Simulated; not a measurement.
# SiC (Moissanite 3C): accuracy against cost in an optics calculation

Which mesh, basis and number of bands does the spectrum of SiC (Moissanite 3C) need?

Program: an electronic-structure code. Level of theory: DFT, PBE, plane-wave PAW, default files, scalar-relativistic, independent-particle optical response without local fields. Results are calculated unless marked as measured.

## 1. Starting point

It takes space group F-43m (No. 216, cubic). Conventional cell: a = 4.358 Å, b = 4.358 Å, c = 4.358 Å, α = 90.00°, β = 90.00°, γ = 90.00°. Si has 4 C at 1.89 Å nearest. Nearest to C lie 4 Si at 1.89 Å. Farther neighbours are not listed.

## 2. Ground state and bands

The self-consistent density comes first; it also tells whether there is a gap, which decides the occupations and the need for a Drude term.

File input.yaml:

```yaml
crystal:
  lattice:
    - [0.0, 2.179, 2.179]
    - [2.179, 0.0, 2.179]
    - [2.179, 2.179, 0.0]
  atoms:
    - { symbol: Si, position: [0.0, 0.0, 0.0] }
    - { symbol: C, position: [0.75, 0.75, 0.75] }
kpoints:
  mp_grid: { grid: [9, 9, 9] }
  band_path:
    path:
      - [[0.0, 0.0, 0.0], [0.5, 0.0, 0.5], [0.5, 0.25, 0.75], [0.375, 0.375, 0.75], [0.0, 0.0, 0.0], [0.5, 0.5, 0.5], [0.625, 0.25, 0.625], [0.5, 0.25, 0.75], [0.5, 0.5, 0.5], [0.375, 0.375, 0.75]]
      - [[0.625, 0.25, 0.625], [0.5, 0.0, 0.5]]
    npoints: 5
scf:
  occupations: { method: fermi_dirac, width: 0.05 }
  n_extra_bands: 6
hamiltonian:
  xc: pbe
  pseudopotentials: { kind: paw }
output:
  forces: true
  stress: true
  populations: true
  write_bands: true
```

Launch:

```sh
> dft run input.yaml --threads 4 --pin off --max-ram 8192MiB --backend cpu --events-out ev --progress --plain --runs-dir out
```

Log:

```text
[...]
Crystal: 2 atoms, lattice volume = 20.692 Å³
Basis set: ecut = 420 eV, 411 PW (Γ), exchange–correlation on 48×48×48 points (8 copies of the dense FFT grid, shifted against one another)
Bands: 10, of which v1, the nominal top of the filled ones, is band 4 counted from 1 (3 counted from 0)
[...]
Space group: F-43m (ITA 216), of the structure as read, at distance tolerance 2.7e-5 Å
k-points: 35 of 729 (time reversal used)
[...]
preconditioner: auto → none  [insulator: Δε(μ)=1.481 eV  Ē_g=16.250 eV  σ=0.050 eV  W_gap=1.00  n_scr=0 (ndim 8)  ℏωp=23.1 eV  f_vac=0.000  D(μ)=0.00/eV (n_scr^D=0)  ε∞_Penn≈3.0]
[...]
SCF 1 converged in 6 iterations: F = -887.156682 eV  dr2 = 1.92e-11
[...]
SCF converged after 6 iterations
Free energy (F): -887.156682 eV
[...]
Fermi energy:    10.227362 eV
[...]
```

Run time: 0.59 s. Hardware: 4 threads of Arm Neoverse V1, shared host; peak memory 0.33 GiB; 1.8 s of CPU time.

There is a gap, 1.36 eV on the path, so no carriers' term is needed. The cell is left with a pressure of 3.3 GPa, as it stands unrelaxed at this level.

## 3. Spectrum

With the density converged, the vertical transitions are summed over the zone.

input.yaml, the sections that differ from step 2:

```yaml
kpoints:
  mp_grid: { grid: [9, 9, 9] }
scf:
  occupations: { method: fixed }
output:
  optics:
    e_range: [0, 15]
    de: 0.05
    sigma: 0.15
    nscf_kmesh: { grid: [14, 14, 14] }
    bands: { spectra_wanted_up_to: 15 }
# crystal, hamiltonian: as in step 2
```

Log:

```text
[...]
Crystal: 2 atoms, lattice volume = 20.692 Å³
Basis set: ecut = 420 eV, 411 PW (Γ)
Bands: 8, of which v1, the nominal top of the filled ones, is band 4 counted from 1 (3 counted from 0)
[...]
k-points: 35 of 729 (time reversal used)
[...]
SCF 1 converged in 7 iterations: F = -887.156686 eV  dr2 = 2.96e-13
[...]
SCF converged after 7 iterations
Free energy (F): -887.156686 eV
[...]
Fermi energy:    9.479876 eV
[...]
(head of the table of spectra)
# eps_inf(xx yy zz) = 7.196180 7.196180 7.196180
# eps_inf_bands = all
# eps_inf_summed_bands(xx yy zz) = 7.161585 7.161585 7.161585
# eps_inf_completed(xx yy zz) = 7.196180 7.196180 7.196180
# k_sum = mesh_cells
# eps2_relative_error = 0.0005
# eps_inf_relative_error = 0.0039
# f_sum_n_eff(xx yy zz) = 6.644693 6.644693 6.644693 of n_electrons = 8.000000
# f_sum_n_eff_momentum_only(xx yy zz) = 7.815485 7.815485 7.815485
# n_bands = 14
# n_bands_set_by = photon_energy
# valid_up_to_ev = 16.800084
# evaluated_top_ev = 39.600000
# all_electron_strengths = true
# band_completion = completed
# lanczos_steps = 6
# wanted_up_to_ev = 15.000000
# change_inside_cells = 0.0001 (estimated)
```

Elapsed: 3.2 s, on 4 threads; peak memory 0.48 GiB; 11 s of CPU time.

Im ε, any direction against photon energy; read off at these points:

photon energy (eV), Im ε, any direction and a bar:
```
     4.00        0.0 
     4.50        0.3 
     5.00        3.1 ####
     5.50        6.1 #######
     6.00       10.7 ############
     6.50       19.0 #####################
     6.85       26.8 ##############################
     7.00       24.5 ###########################
     7.50        9.1 ##########
     8.00       12.4 ##############
     8.20       16.3 ##################
     8.50       14.6 ################
     9.00        9.8 ###########
     9.50        7.7 #########
    10.00        5.9 #######
    10.50        4.4 #####
    11.00        3.6 ####
    11.50        2.8 ###
    12.00        2.9 ###
    12.50        2.3 ###
    13.00        1.9 ##
    13.50        1.6 ##
    14.00        1.4 ##
    14.50        1.3 #
    15.00        1.2 #
```

## 4. K-mesh of the sum at mesh points

A plain sum over mesh points converges slowly, because sharp features of the joint density of states are sampled at few places.

input.yaml, as its differences from that of step 3:

```diff
@@ -20,3 +20,4 @@
     sigma: 0.15
-    nscf_kmesh: { grid: [14, 14, 14] }
+    nscf_kmesh: { grid: [5, 5, 5] }
+    kdotp_interpolation: "off"
     bands: { spectra_wanted_up_to: 15 }
```

The other runs of the series differ from it in this setting alone.

```
k-mesh of the sum at mesh points  electronic dielectric constant ε∞, mean over x, y and z (by symmetry where fewer were run)  against the last (%)  curve against the last (%)   time  memory (GiB)
                           5×5×5                                                                                       8.358                +16.14                        91.8  1.1 s          0.32
                           7×7×7                                                                                        7.49                 +4.08                        42.0  1.2 s          0.32
                           9×9×9                                                                                        7.27                 +1.02                        27.2  1.3 s          0.33
                        13×13×13                                                                                       7.201                 +0.07                        16.1  1.7 s          0.34
                        17×17×17                                                                                       7.197                 +0.00                        11.3  2.5 s          0.37
                        23×23×23                                                                                       7.196                 +0.00                         0.0  4.3 s          0.43
```

The curve's departure is the area between Im ε of a run and of the last, over the area under the last, as far as both reach. Times are for 4 threads of Arm Neoverse V1, shared host.

The Im ε has structure finer than the step of the table below, so its rows give means over 0.5 eV, whole bins alone (the curve runs from 0 to 15 eV). Peaks (eV: height): 5×5×5 4.80: 17.7, 5.50: 25.4, 6.45: 89.8, 8.40: 34.6, 12.10: 12.2; 13×13×13 6.75: 31.1, 8.35: 23.4, 10.45: 8.02; 23×23×23 6.90: 27.4, 8.25: 16.2.

The runs together. Table of Im ε by photon energy; means over each step:

```
photon energy (eV)  5×5×5  13×13×13  23×23×23
               4.0      0    6.1e-4    2.7e-4
               4.5   2.96     0.791     0.572
               5.0   6.58      2.75      3.24
               5.5   13.3      6.88      6.08
               6.0   4.47      10.4      10.8
               6.5   56.5      18.8      19.1
               7.0   7.92      24.2      23.0
               7.5   8.79      7.80      9.57
               8.0   3.48      12.6      12.8
               8.5   21.1      16.8      14.5
               9.0   2.37      8.52      9.64
               9.5   5.29      7.34      7.63
              10.0   5.15      4.75      6.19
              10.5   2.05      6.33      4.37
              11.0   1.83      4.02      3.39
              11.5   2.07      2.31      3.23
              12.0   9.34      2.15      2.52
              12.5   4.14      2.42      2.25
              13.0   2.93      2.05      2.08
              13.5   2.42      1.73      1.51
              14.0  0.468      1.43      1.38
              14.5  0.408      1.29      1.40
```

From 13×13×13 on, the result stays within 1 % of the last run, at 40 % of its time. The curve still moves by 11 % between the last two runs.

## 5. K-mesh with k·p interpolation

Interpolation inside the mesh's cells should converge on much coarser meshes.

input.yaml, as its differences from that of step 4:

```diff
@@ -20,4 +20,3 @@
     sigma: 0.15
-    nscf_kmesh: { grid: [5, 5, 5] }
-    kdotp_interpolation: "off"
+    nscf_kmesh: { grid: [6, 6, 6] }
     bands: { spectra_wanted_up_to: 15 }
```

The other runs of the series differ from it in this setting alone.

```
k-mesh with k·p interpolation  electronic dielectric constant ε∞, mean over x, y and z (by symmetry where fewer were run)  against the last (%)  main peak (eV)  curve against the last (%)   time  memory (GiB)
                        6×6×6                                                                                       7.195                 -0.02            6.84                         0.1  1.4 s          0.41
                        8×8×8                                                                                       7.196                 -0.01            6.85                         0.1  1.8 s          0.42
                     10×10×10                                                                                       7.195                 -0.01            6.84                         0.0  2.3 s          0.44
                     14×14×14                                                                                       7.196                 +0.00            6.85                         0.1  3.2 s          0.48
                     18×18×18                                                                                       7.196                 +0.00            6.84                         0.0  4.2 s          0.54
```

Times are for 4 threads of Arm Neoverse V1, shared host.

The runs together. The Im ε by photon energy; read off at these points:

```
photon energy (eV)  6×6×6  10×10×10 = 18×18×18
              4.00      0                    0
              4.50  0.350                0.348
              5.00   3.14                 3.14
              5.50   6.09                 6.10
              6.00   10.7                 10.7
              6.50   19.0                 19.0
              6.85   26.8                 26.9
              7.00   24.5                 24.5
              7.50   9.09                 9.06
              8.00   12.4                 12.4
              8.20   16.3                 16.3
              8.50   14.5                 14.6
              9.00   9.82                 9.80
              9.50   7.67                 7.66
             10.00   5.86                 5.85
             10.50   4.43                 4.43
             11.00   3.59                 3.58
             11.50   2.81                 2.80
             12.00   2.86                 2.86
             12.50   2.26                 2.26
             13.00   1.94                 1.94
             13.50   1.56                 1.56
             14.00   1.44                 1.44
             14.50   1.32                 1.32
             15.00   1.18                 1.17
```

Even the cheapest run, 6×6×6, lies within 1 % of the last. The whole curve is within 5 % from 6×6×6 on.

## 6. Number of bands

Each empty band adds transitions at higher energy and a little to the static response.

input.yaml, as its differences from that of step 5:

```diff
@@ -20,3 +20,3 @@
     sigma: 0.15
-    nscf_kmesh: { grid: [6, 6, 6] }
-    bands: { spectra_wanted_up_to: 15 }
+    nscf_kmesh: { grid: [14, 14, 14] }
+    bands: { spectra_wanted_up_to: 6 }
```

The other runs of the series differ from it in this setting alone.

```
number of bands  ε∞ from the summed bands alone  against the last (%)  main peak (eV)   time  memory (GiB)
        9 bands                           7.081                 -1.51            6.85  2.6 s          0.44
       11 bands                           7.134                 -0.77            6.85  2.8 s          0.47
       14 bands                           7.162                 -0.39            6.85  3.2 s          0.48
       19 bands                           7.179                 -0.15            6.84    4 s          0.52
       29 bands                            7.19                 +0.00            6.85  5.5 s          0.59
```

Times are for 4 threads of Arm Neoverse V1, shared host.

The runs together. Im ε, 9 bands = 14 bands = 29 bands against photon energy; read off at these points:

```
photon energy (eV)  Im ε, 9 bands = 14 bands = 29 bands
              4.20                               3.6e-4
              4.40                               0.0731
              4.60                                0.928
              4.80                                 2.19
              5.00                                 3.14
              5.20                                 4.14
              5.40                                 5.37
              5.60                                 6.93
              5.80                                 8.76
              6.00                                 10.7
              6.20                                 12.5
              6.40                                 15.7
              6.60                                 22.6
              6.80                                 26.7
              6.85                                 26.8
              7.00                                 24.5
              7.20                                 15.9
```

From 11 bands on, the result stays within 1 % of the last run, at 51 % of its time. With the program's estimate for the higher bands added, the runs give 7.196 to 7.201, so the estimate removes most of this error.

## 7. Basis size

The basis has to describe filled and empty states alike.

input.yaml, as its differences from that of step 6:

```diff
@@ -15,2 +15,4 @@
   pseudopotentials: { kind: paw }
+basis:
+  ecutwfc: 230.0
 output:
@@ -21,2 +23,2 @@
     nscf_kmesh: { grid: [14, 14, 14] }
-    bands: { spectra_wanted_up_to: 6 }
+    bands: { spectra_wanted_up_to: 15 }
```

The other runs of the series differ from it in this setting alone.

```
basis size  electronic dielectric constant ε∞, mean over x, y and z (by symmetry where fewer were run)  against the last (%)  main peak (eV)  curve against the last (%)   time  memory (GiB)
    230 eV                                                                                       7.337                 +1.95            6.77                         5.5  2.2 s          0.46
    290 eV                                                                                       7.212                 +0.23            6.84                         0.7  2.5 s          0.47
    360 eV                                                                                       7.199                 +0.05            6.84                         0.1  2.8 s          0.47
    420 eV                                                                                       7.196                 +0.00            6.85                         0.0  3.2 s          0.48
    520 eV                                                                                       7.196                 +0.00            6.85                         0.0  3.5 s          0.49
    670 eV                                                                                       7.196                 +0.00            6.85                         0.0  4.5 s          0.51
```

Times are for 4 threads of Arm Neoverse V1, shared host.

From 290 eV on, the result stays within 1 % of the last run, at 56 % of its time. The whole curve is within 5 % from 290 eV on.

## 8. K-mesh of the static perturbation run

This series holds local fields and the functional's kernel, unlike the sums above. Perturbation theory needs no empty bands, but the field response converges with the mesh more slowly than the energy.

input.yaml, the sections that differ from step 7:

```yaml
kpoints:
  mp_grid: { grid: [5, 5, 5] }
dielectric:
  field_mesh: kpoints
# crystal, scf, hamiltonian: as in step 7
# basis: removed
# output: removed
```

The other runs of the series differ from it in this setting alone.

```
k-mesh of the static perturbation run  electronic dielectric constant ε∞, mean over x, y and z (by symmetry where fewer were run)  against the last (%)    time  memory (GiB)
                                5×5×5                                                                                       6.527                 -6.16  0.82 s          0.34
                                6×6×6                                                                                       6.727                 -3.29   1.2 s          0.35
                                9×9×9                                                                                       6.925                 -0.43     2 s          0.39
                             12×12×12                                                                                       6.955                 +0.00   4.2 s          0.46
```

Times are for 4 threads of Arm Neoverse V1, shared host.

From 9×9×9 on, the result stays within 1 % of the last run, at 48 % of its time.

## 9. Results

```json
{
  "k-mesh of the sum at mesh points": "13×13×13 (7.201, 1.7 s)",
  "k-mesh with k·p interpolation": "6×6×6 (7.195, 1.4 s)",
  "number of bands": "11 bands (7.134, 2.8 s)",
  "basis size": "290 eV (7.212, 2.5 s)",
  "k-mesh of the static perturbation run": "9×9×9 (6.925, 2 s)"
}
```

**Reading.** Settings that hold the static response within 1 %: k-mesh of the sum at mesh points: 13×13×13; k-mesh of the static perturbation run: 9×9×9; basis size: 290 eV; number of bands (summed bands alone): 11 bands; k-mesh with k·p interpolation: 6×6×6. The static response is most sensitive to the k-mesh of the sum at mesh points, where the cheapest run is off by 16.1 %. For the whole curve within 5 %: k-mesh with k·p interpolation: 6×6×6; basis size: 290 eV. Converging each setting alone doesn't prove that they hold together. Convergence concerns the numerics only. In the base spectrum excitons and phonon-assisted transitions are missing, and so are local fields; PBE gaps are as a rule too small, which pulls the onset down and ε∞ up. In the base run ε includes the program's bounded estimate of what the bands above those summed add.

[Logs are printed without paths, hosts, clocks, repeated set-up lines and the standing remarks that a program may print on its own settings, such as how far it seeks lower states.]

[Hosts, paths, dates, database ids (printed as entryN), source tags and the programs' standing remarks are cut or masked in the printed files.]
